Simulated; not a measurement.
# TlBr (Fm-3m): phonons and vibrational spectra, part 2 of 2

How does TlBr (Fm-3m) vibrate, and is this structure a minimum?

DFT LDA, scalar-relativistic, plane waves, PAW; PAW set soft_1.

So far. Step 4 (Tight relaxation): The forces vanish by symmetry and the pressure is -0.008 GPa, within the tolerances set. The cell now holds 33.10 Å³/atom. Step 5 (Modes at Γ): Before it was imposed, the acoustic sum rule was missed by 1.3e-4 eV/Å² and the charge sum rule by 0.0030 e. Small misses are needed for a sound result but don't prove that mesh and cutoff are converged. The lowest optical mode is real, 67.6 cm⁻¹. The relaxed cell has a = 6.422 Å (conventional setting).

**6. The dispersion (continued)**

Harmonic thermodynamic functions per atom, from the density of states. Interpolated from a 4×4×4 q mesh. Thermodynamic functions, by row:

```
T (K)  F_vib (meV/atom)  S (J/mol-atom/K)  C_V (J/mol-atom/K)
    0             11.06                 0                   0
   50              7.13              17.9               19.24
  100             -6.34             32.85               23.23
  200            -49.92             49.48               24.49
  300            -106.7             59.47               24.74
  400            -172.2              66.6               24.83
  500            -244.2             72.14               24.87
  600            -321.4             76.68               24.89
  700            -402.9             80.52               24.91
  800            -488.1             83.84               24.91
  900            -576.6             86.78               24.92
 1000            -667.9             89.41               24.92
```

Harmonic mean-square displacement, third of the trace. Interpolated from a 4×4×4 q mesh. Mean square displacements, by row:

```
T (K)  Tl1 U_eq (Å²)  Br2 U_eq (Å²)
    0        0.00233        0.00346
  100        0.01164        0.01231
  300        0.03439        0.03561
  600        0.06868        0.07097
```

Symmetry leaves 8 wavevectors to solve. The lowest mode among them, the acoustic zeros apart, lies at q = (0, 0.25, 0.25) and is real, 12.3 cm⁻¹.

**7. The same by displaced supercells**

Finite displacements in a 2×2×2 supercell give force constants from forces alone. They are exact at the wavevectors that the supercell holds, where they check the linear-response result.

The input, input.yaml:

```yaml
crystal:
  lattice:
    - [0.0, 3.2107813411, 3.2107813411]
    - [3.2107813411, 0.0, 3.2107813411]
    - [3.2107813411, 3.2107813411, 0.0]
  atoms:
    - { symbol: Tl, position: [0.0, 0.0, 0.0] }
    - { symbol: Br, position: [0.5, 0.5, 0.5] }
kpoints:
  mp_grid: { grid: [8, 8, 8] }
hamiltonian:
  xc: lda
  pseudopotentials: { kind: paw, paw: { folder: soft_1 }, xc_functional: pbe }
scf:
  occupations: { method: fixed }
output:
  eigenvalues: true
phonons:
  method: fd
  supercell: [2, 2, 2]
  temperatures: { t_max: 1000, t_step: 50 }
  qpath:
    path:
      - [[0.0, 0.0, 0.0], [0.5, 0.0, 0.5], [0.625, 0.25, 0.625]]
      - [[0.375, 0.375, 0.75], [0.0, 0.0, 0.0], [0.5, 0.5, 0.5], [0.5, 0.25, 0.75], [0.5, 0.0, 0.5]]
    npoints: 10
  non_analytic_term:
    high_frequency_dielectric_tensor: [[6.0029, 0.0, 0.0], [0.0, 6.0029, 0.0], [0.0, 0.0, 6.0029]]
    born_effective_charges:
      - { species: Tl, tensor: [[1.9898, 0.0, 0.0], [0.0, 1.9898, 0.0], [0.0, 0.0, 1.9898]] }
      - { species: Br, tensor: [[-1.9898, 0.0, 0.0], [0.0, -1.9898, 0.0], [0.0, 0.0, -1.9898]] }
    source: "zone-centre run at this cell"
```

Command:

```bash
> dft run input.yaml --threads 4 --pin off --max-ram 10240MiB --backend cpu --events-out ev --progress --plain --runs-dir out
```

Run time: 8 s. Hardware: 4 threads of AMD EPYC 9R45, shared host; peak memory 1.5 GiB; 30 s of CPU time.

This step gave:

| Item | Value |
| --- | --- |
| atoms in the supercell | 16 |
| sum-rule residual before enforcement | 1.18e-4 eV/Å² |

Interpolated from a 2×2×2 supercell, with the LO-TO term (at Γ the limit along the path; where Γ stands inside the path, tables give the limit on arrival). The phonon branches at the labelled points (cm⁻¹):

```
    point  branch 1  branch 2  branch 3  branch 4  branch 5  branch 6
        Γ         0         0         0        68        68       114
  halfway        26        26        49        77        77        92
        X        14        14        20        64        67        67
  halfway        20        25        27        67        68        70
        U        28        32        45        71        73        76
jump to K        28        32        45        71        73        76
  halfway        32        35        51        74        83       104
        Γ         0         0         0        68        68       114
  halfway        32        32        46        76        76       111
        L        39        39        68        87        87       105
  halfway        36        38        58        78        80        90
        W        30        30        45        71        74        74
  halfway        23        27        34        69        69        71
        X        14        14        20        64        67        67
```

Tetrahedra on a 18×18×18 mesh, mean over bins of 1 cm-1. Interpolated from a 2×2×2 supercell. Phonon density of states against wavenumber; read off at these points:

wavenumber (cm⁻¹), phonon density of states (1/cm⁻¹/cell) and a bar:
```
      0.5      0.000 
      3.5      0.000 
      6.5      0.000 
      9.5      0.001 
     12.5      0.002 
     15.5      0.005 #
     18.5      0.011 ##
     22.5      0.025 ###
     25.5      0.048 ######
     28.5      0.084 ###########
     31.5      0.134 ##################
     34.5      0.184 #########################
     36.5      0.222 ##############################
     37.5      0.168 #######################
     40.5      0.015 ##
     43.5      0.022 ###
     46.5      0.031 ####
     49.5      0.040 #####
     52.5      0.073 ##########
     55.5      0.048 ######
     59.5      0.030 ####
     62.5      0.018 ##
     65.5      0.021 ###
     68.5      0.051 #######
     71.5      0.120 ################
     74.5      0.212 #############################
     77.5      0.159 ######################
     80.5      0.134 ##################
     83.5      0.122 #################
     86.5      0.031 ####
     89.5      0.024 ###
     92.5      0.025 ###
     96.5      0.025 ###
     99.5      0.026 ####
    102.5      0.027 ####
    105.5      0.023 ###
    108.5      0.017 ##
    111.5      0.011 ##
    114.5      0.000
```

At Γ the two methods differ by at most 0.0 cm⁻¹.

**8. Outcome**

- space group after relaxation (within 0.01 Å): Fm-3m
- volume per atom: 33.1 Å³
- gap on the k-mesh: 1.50 eV
- highest optical mode at the zone centre (no LO-TO term): 67.6 cm⁻¹
- top of the zone-centre spectrum with the field: 114 cm⁻¹
- lowest optical zone-centre mode: 67.6 cm⁻¹
- mean high-frequency dielectric constant: 6.00
- mean static dielectric constant: 17.2
- largest Born charge (third of the trace): 1.99 e
- lowest mode on the q mesh (acoustic modes at Γ apart): 12.3 cm⁻¹
- highest frequency on the path or at a solved wavevector: 114 cm⁻¹
- zero-point energy per atom: 11.1 meV
- heat capacity at 300 K: 24.7 J/(mol atoms K)
- vibrational entropy at 300 K: 59.5 J/(mol atoms K)
- Debye temperature (second moment): 121 K
- imaginary modes on the 4×4×4 q mesh: none

**Reading.** The structure is a minimum as far as tested: no mode is imaginary at the 8 irreducible wavevectors of the 4×4×4 mesh, and the softest away from the acoustic zeros lies at 12 cm⁻¹. Without the field, the optical modes at Γ form one degenerate level at 68 cm⁻¹. The highest mode in this list at Γ, 67.6 cm⁻¹, is mostly motion of Br (72 % of the kinetic energy). With the macroscopic field of the longitudinal modes the top of the zone-centre spectrum lies at 114 cm⁻¹, against 68 cm⁻¹ without it. Lattice motion raises the mean dielectric constant from 6.003 to 17.22. The strongest infrared line is at 68 cm⁻¹. Finite displacements and linear response differ by 0.0 cm⁻¹ in the highest zone-centre mode. Spin-orbit coupling is left out, which can matter for the heavy elements here. The PAW files were made for PBE and serve the other functionals too. These are harmonic frequencies at zero temperature: anharmonic shifts, linewidths and thermal expansion are left out.

[Logs are printed without paths, hosts, clocks, repeated set-up lines and the standing remarks that a program may print on its own settings, such as how far it seeks lower states.]

[Hosts, paths, dates, database ids (printed as entryN), source tags and the programs' standing remarks are cut or masked in the printed files.]
